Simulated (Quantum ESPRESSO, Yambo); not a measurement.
CdSe (F-43m), treated twice.

The structure is cubic, space group F-43m (No. 216). The conventional cell has a = 6.141 Å, b = 6.141 Å, c = 6.141 Å, α = 90.00°, β = 90.00°, γ = 90.00°. Cd has 4 Se at 2.66 Å nearest. Nearest to Se lie 4 Cd at 2.66 Å. Farther neighbours and most contacts between anions are not listed.

```
Cd Se
1.0
     0.00000    3.07027    3.07027
     3.07027    0.00000    3.07027
     3.07027    3.07027    0.00000
Cd Se
1 1
Direct
  0.00000 0.00000 0.00000
  0.75000 0.75000 0.75000
```

The cell and positions are those that the Materials Project relaxed with its own functionals (PBE, PBE+U or r2SCAN), kept fixed.

The first (Yambo, G0W0 on PBE, norm-conserving files, 4×4×4 mesh, 173 bands, screening to 210.9 eV, Godby-Needs plasmon pole) moved the gap on the mesh from 0.55 eV to 1.19 eV.

Q: What gap does the second give (Yambo, one-shot Hartree-Fock on PBE, norm-conserving files, 4×4×4 mesh, 173 bands, static)?

6.53 eV, that is +5.34 eV from the first. Without screening, exchange opens the gap far too much.

The 4×4×4 mesh is coarse for this cell, which bears on the long-range parts of exchange and screening.

The many-body steps are scalar-relativistic: spin-orbit coupling is not in them.

Wall times in the study that this comes from, which may hold more runs than are used here (CdSe, 2 atoms, cutoff 104 Ry), all on 8 MPI ranks of Arm Neoverse V1, shared host:

| program | run | level | k-mesh | bands | screening cutoff | frequencies | wall time |
| --- | --- | --- | --- | --- | --- | --- | --- |
| Quantum ESPRESSO's pw.x | SCF | PBE | 6×6×6 | – | – | – | 11 s |
| Quantum ESPRESSO's pw.x | states at fixed density | PBE | 4×4×4 | 393 | – | – | 54 s |

Each time is that of one step. Some steps read the files of earlier runs, which need not all be listed here.

[Paths, hosts, dates, memory and timing lines, banners, echoed tables and standing remarks are left out of the program output.]

[Logs are printed without paths, hosts, clocks, repeated set-up lines and the standing remarks that a program may print on its own settings, such as how far it seeks lower states.]

[Runs of the session that timed out or met a known fault of the program may be left out.]

[Hosts, paths, dates, database ids (printed as entryN), source tags and the programs' standing remarks are cut or masked in the printed files.]

[This study's Quantum ESPRESSO runs used version 7.5.]
